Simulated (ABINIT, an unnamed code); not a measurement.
# Cs2GeF6 (Fm-3m): one start, several treatments of the self-energy

Aim: compare treatments of exchange, screening and correlation for the gap of Cs2GeF6 (Fm-3m).

Method: LDA and many-body steps on it, plane waves, in ABINIT 10.8.3.

Report form: the programs' logs are mostly left out.

The database entry behind the starting cell is an old determination (1927), so it need not match the best structure at ambient conditions.

### Step 1. The starting structure

The structure is cubic, space group Fm-3m (No. 225). The conventional cell has a = 8.990 Å, b = 8.990 Å, c = 8.990 Å, α = 90.00°, β = 90.00°, γ = 90.00°. Cs has 12 F at 3.21 Å nearest. Ge has 6 F at 1.80 Å nearest. F has 1 Ge at 1.80 Å and 4 Cs at 3.21 Å nearest. Farther neighbours and most contacts between anions are not listed.

The cell and positions come from the Crystallography Open Database and are kept as given unless a step says otherwise. Spin-orbit coupling is left out unless a step names it.

### Step 2. Empty states on the mesh, 2×2×2 mesh, 325 bands

This step: ABINIT 10.8.3; DFT, LDA, plane waves, norm-conserving pseudopotentials.

The sums over transitions need many empty states on a uniform mesh; this step solves for them.

File run.abi:

```
acell 3*1.0 Angstrom
rprim 
  0.000000000000 4.495000000000 4.495000000000
  4.495000000000 0.000000000000 4.495000000000
  4.495000000000 4.495000000000 0.000000000000
ntypat 3
znucl 55 32 9
natom 9
typat 1 1 2 3 3 3 3 3 3
xred 
  0.250000000000 0.250000000000 0.250000000000
  0.750000000000 0.750000000000 0.750000000000
  0.000000000000 0.000000000000 0.000000000000
  0.800000000000 0.200000000000 0.200000000000
  0.200000000000 0.800000000000 0.200000000000
  0.200000000000 0.800000000000 0.800000000000
  0.800000000000 0.200000000000 0.800000000000
  0.200000000000 0.200000000000 0.800000000000
  0.800000000000 0.800000000000 0.200000000000
pp_dirpath "pseudos"
pseudos "Cs.upf, Ge.upf, F.upf"
ecut 56
ngkpt 2 2 2
nshiftk 1
shiftk 0 0 0
kptopt 1
chksymbreak 0
iscf -2
irdden 1
istwfk *1
nband 325
nbdbuf 28
tolwfr 1e-09
nstep 60
prtvol 0
indata_prefix "in"
outdata_prefix "out"
tmpdata_prefix "tmp"
```

The run is started by

```
OMP_NUM_THREADS=2 mpirun -n 3 abinit run.abi > log
```

It took 8.5 min on 3 MPI ranks of Intel Xeon Platinum 8375C at 2.90GHz (Ice Lake), shared host; peak memory 0.94 GiB.

This step gave:

```
gap                                                           : 6.312 eV
k of the valence top                                          : 0, 0, 0
k of the conduction bottom                                    : 0, 0, 0
least direct gap                                              : 6.312 eV
k points computed                                             : 3
lowest point of the top converged band, above the valence top : 69.5931 eV
```

On this mesh the gap is 6.312 eV.

The density comes from a self-consistent run that is not shown.

### Step 3. Screening, 2×2×2 mesh, 145 bands, screening to 141.5 eV

The RPA dielectric matrix is built and inverted for each q.

This step: RPA screening on LDA, plane waves, norm-conserving pseudopotentials.

Changes to run.abi since step 2:

```diff
@@ -27,10 +27,11 @@
 chksymbreak 0
-iscf -2
-irdden 1
 istwfk *1
-nband 325
-nbdbuf 28
-tolwfr 1e-09
-nstep 60
-prtvol 0
+occopt 1
+irdwfk 1
+optdriver 3
+nband 145
+ecuteps 5.2
+inclvkb 2
+awtr 1
+symchi 1
 indata_prefix "in"
```

The run is started by

```
OMP_NUM_THREADS=1 mpirun -n 8 abinit run.abi > log
```

Elapsed: 1.8 min, on 8 MPI ranks; peak memory 8.6 GiB; 14 min of CPU time.

This step gave:

```
ε∞ with local fields, on this mesh, along the program's q direction : 2.012
the same without local fields                                       : 2.298
plasma frequency                                                    : 24.95 eV
plane waves in the screening matrix                                 : 725
```

Local fields lower ε∞ by 12 %. On a Γ-centred mesh this coarse the value itself is usually too large, while a short band sum pulls it down.

### Step 4. G0W0, Godby-Needs plasmon pole

The self-energy is evaluated for the states that the input lists, and the levels follow from it, in one-shot runs by the linearised quasiparticle equation.

This step: G0W0 on LDA, plane waves, norm-conserving pseudopotentials.

Changes to run.abi since step 3:

```diff
@@ -30,8 +30,15 @@
 irdwfk 1
-optdriver 3
+optdriver 4
 nband 145
+gwcalctyp 0
+ecutsigx 56
+symsigma 1
+nkptgw 1
+kptgw 
+  0.0000000000 0.0000000000 0.0000000000
+bdgw 
+  39 44
 ecuteps 5.2
-inclvkb 2
-awtr 1
-symchi 1
+irdscr 1
+ppmodel 1
 indata_prefix "in"
```

Wall time 21 s (8 MPI ranks); peak memory 4.9 GiB.

Numbers from this step:

```
G0W0 gap on the points computed              : 10.51 eV
starting gap on the mesh                     : 6.312 eV
k of the valence top                         : 0, 0, 0
k of the conduction bottom                   : 0, 0, 0
Z at the valence top                         : 0.805
Z at the conduction bottom                   : 0.888
least direct G0W0 gap on the computed points : 10.51 eV
```

The gap on the mesh goes from 6.31 eV to 10.51 eV, a correction of +4.20 eV.

### Step 5. G0W0, Engel-Farid plasmon pole

Changes to run.abi since step 4:

```diff
@@ -42,3 +42,3 @@
 irdscr 1
-ppmodel 1
+ppmodel 4
 indata_prefix "in"
```

The job ended after 34 s (8 MPI ranks; peak memory 5.3 GiB).

This step gave:

- G0W0 gap on the points computed: 10.53 eV
- starting gap on the mesh: 6.312 eV
- k of the valence top: 0, 0, 0
- k of the conduction bottom: 0, 0, 0
- Z at the valence top: 0.828
- Z at the conduction bottom: 0.899
- least direct G0W0 gap on the computed points: 10.53 eV

Against G0W0 in ABINIT (2×2×2 mesh, 145 bands, screening to 141.5 eV, Godby-Needs plasmon pole), the gap moves by +0.020 eV.

### Step 6. G0W0, Hybertsen-Louie plasmon pole

Changes to run.abi since step 5:

```diff
@@ -42,3 +42,3 @@
 irdscr 1
-ppmodel 4
+ppmodel 2
 indata_prefix "in"
```

Run time: 21 s. Hardware: 8 MPI ranks; peak memory 5 GiB; 2.8 min of CPU time.

Numbers from this step:

```
G0W0 gap on the points computed              : 10.92 eV
starting gap on the mesh                     : 6.312 eV
k of the valence top                         : 0, 0, 0
k of the conduction bottom                   : 0, 0, 0
least direct G0W0 gap on the computed points : 10.92 eV
```

Against G0W0 in ABINIT (2×2×2 mesh, 145 bands, screening to 141.5 eV, Godby-Needs plasmon pole), the gap moves by +0.407 eV.

### Step 7. One-shot Hartree-Fock

This step: one-shot Hartree-Fock on LDA, plane waves, norm-conserving pseudopotentials.

Changes to run.abi since step 6:

```diff
@@ -31,4 +31,4 @@
 optdriver 4
-nband 145
-gwcalctyp 0
+nband 45
+gwcalctyp 5
 ecutsigx 56
@@ -40,5 +40,4 @@
   39 44
-ecuteps 5.2
-irdscr 1
-ppmodel 2
+ixc_sigma 40
+fftgw 31
 indata_prefix "in"
```

It took 12 s on 8 MPI ranks; peak memory 4 GiB.

This step gave:

* quasiparticle gap on the points computed: 18.70 eV
* starting gap on the mesh: 6.312 eV
* k of the valence top: 0, 0, 0
* k of the conduction bottom: 0, 0, 0
* least direct quasiparticle gap on the computed points: 18.70 eV

Against G0W0 in ABINIT (2×2×2 mesh, 145 bands, screening to 141.5 eV, Godby-Needs plasmon pole), the gap moves by +8.190 eV.

### Step 8. Screening, 2×2×2 mesh, 145 bands, screening to 141.5 eV

This step: RPA screening on LDA, plane waves, norm-conserving pseudopotentials.

Changes to run.abi since step 7:

```diff
@@ -30,14 +30,13 @@
 irdwfk 1
-optdriver 4
-nband 45
-gwcalctyp 5
-ecutsigx 56
-symsigma 1
-nkptgw 1
-kptgw 
-  0.0000000000 0.0000000000 0.0000000000
-bdgw 
-  39 44
-ixc_sigma 40
-fftgw 31
+optdriver 3
+nband 145
+ecuteps 5.2
+inclvkb 2
+awtr 1
+symchi 1
+gwcalctyp 2
+nfreqre 16
+freqremax 40 eV
+nfreqim 8
+spmeth 0
 indata_prefix "in"
```

Run time: 6.3 min. Hardware: 8 MPI ranks; peak memory 10 GiB.

Numbers from this step:

```yaml
eps_infinity_with_local_fields_on_this_mesh_along_the_program_s_q_direction: 2.012
the_same_without_local_fields: 2.298
plasma_frequency: 24.95 eV
plane_waves_in_the_screening_matrix: 725
```

### Step 9. G0W0, contour deformation

This step: G0W0 on LDA, plane waves, norm-conserving pseudopotentials.

Changes to run.abi since step 8:

```diff
@@ -30,13 +30,15 @@
 irdwfk 1
-optdriver 3
+optdriver 4
 nband 145
+gwcalctyp 2
+ecutsigx 56
+symsigma 1
+nkptgw 1
+kptgw 
+  0.0000000000 0.0000000000 0.0000000000
+bdgw 
+  39 44
 ecuteps 5.2
-inclvkb 2
-awtr 1
-symchi 1
-gwcalctyp 2
-nfreqre 16
-freqremax 40 eV
-nfreqim 8
-spmeth 0
+irdscr 1
+gwmem 01
 indata_prefix "in"
```

The job ended after 31 s (8 MPI ranks; peak memory 5.1 GiB).

Numbers from this step:

```yaml
g0w0_gap_on_the_points_computed: 10.49 eV
starting_gap_on_the_mesh: 6.312 eV
k_of_the_valence_top: 0, 0, 0
k_of_the_conduction_bottom: 0, 0, 0
least_direct_g0w0_gap_on_the_computed_points: 10.49 eV
```

Against G0W0 in ABINIT (2×2×2 mesh, 145 bands, screening to 141.5 eV, Godby-Needs plasmon pole), the gap moves by −0.022 eV.

### Step 10. Side by side

Times are wall times on 8 MPI ranks of Intel Xeon Platinum 8375C at 2.90GHz (Ice Lake), shared host, good to a factor of about two. A run's time includes the screening step that it read.

```csv
run,mesh,bands,screening cutoff (eV),DFT gap (eV),gap on the mesh (eV),direct (eV),ε∞ used,time
"G0W0, Godby-Needs plasmon pole",2×2×2,145,141.5,6.312,10.511,10.511,2.01,2.1 min
"G0W0, Engel-Farid plasmon pole",2×2×2,145,141.5,6.312,10.531,10.531,2.01,2.4 min
"G0W0, Hybertsen-Louie plasmon pole",2×2×2,145,141.5,6.312,10.918,10.918,2.01,2.1 min
one-shot Hartree-Fock,2×2×2,-,-,6.312,18.701,18.701,-,12 s
"G0W0, contour deformation",2×2×2,145,141.5,6.312,10.489,10.489,2.01,6.8 min
```

### Step 11. Summary of results

| Item | Value |
| --- | --- |
| G0W0, Godby-Needs plasmon pole | 10.511 eV |
| G0W0, Engel-Farid plasmon pole | 10.531 eV |
| G0W0, Hybertsen-Louie plasmon pole | 10.918 eV |
| one-shot Hartree-Fock | 18.701 eV |
| G0W0, contour deformation | 10.489 eV |
| known limits | not at the basis limit; no spin-orbit coupling; coarse k mesh |

**Reading.** G0W0, Engel-Farid plasmon pole: +0.020 eV against G0W0, Godby-Needs plasmon pole. G0W0, Hybertsen-Louie plasmon pole: +0.407 eV against G0W0, Godby-Needs plasmon pole. One-shot Hartree-Fock: +8.190 eV against G0W0, Godby-Needs plasmon pole. G0W0, contour deformation: −0.022 eV against G0W0, Godby-Needs plasmon pole. Bare exchange alone opens the gap to 18.70 eV; against G0W0, correlation takes back 8.19 eV. Bands and cutoff are finite, so the gap is not at the basis limit. The miss can reach some tenths of an eV and take either sign; the mesh is an error of its own. In the G0W0 runs levels were corrected at 1 k point alone, so a gap called «on the mesh» is the least over those, and an edge elsewhere would be missed. The 2×2×2 mesh is coarse for this cell, which bears on the long-range parts of exchange and screening. The many-body steps are scalar-relativistic: spin-orbit coupling is not in them.

[Paths, hosts, dates, memory and timing lines, banners, echoed tables and standing remarks are left out of the program output.]

[Logs are printed without paths, hosts, clocks, repeated set-up lines and the standing remarks that a program may print on its own settings, such as how far it seeks lower states.]

[Runs of the session that timed out or met a known fault of the program may be left out.]

[Hosts, paths, dates, database ids (printed as entryN), source tags and the programs' standing remarks are cut or masked in the printed files.]

[G0W0 gaps are taken among the corrected bands and points alone; a level outside them can change the order at an edge.]

[Where the unnamed code stands beside ABINIT at settings called matched, ABINIT's density can come from a denser mesh and the files from another edition; pairs whose starting gaps differed by over 0.03 eV were left out, so agreement reads better than it is.]
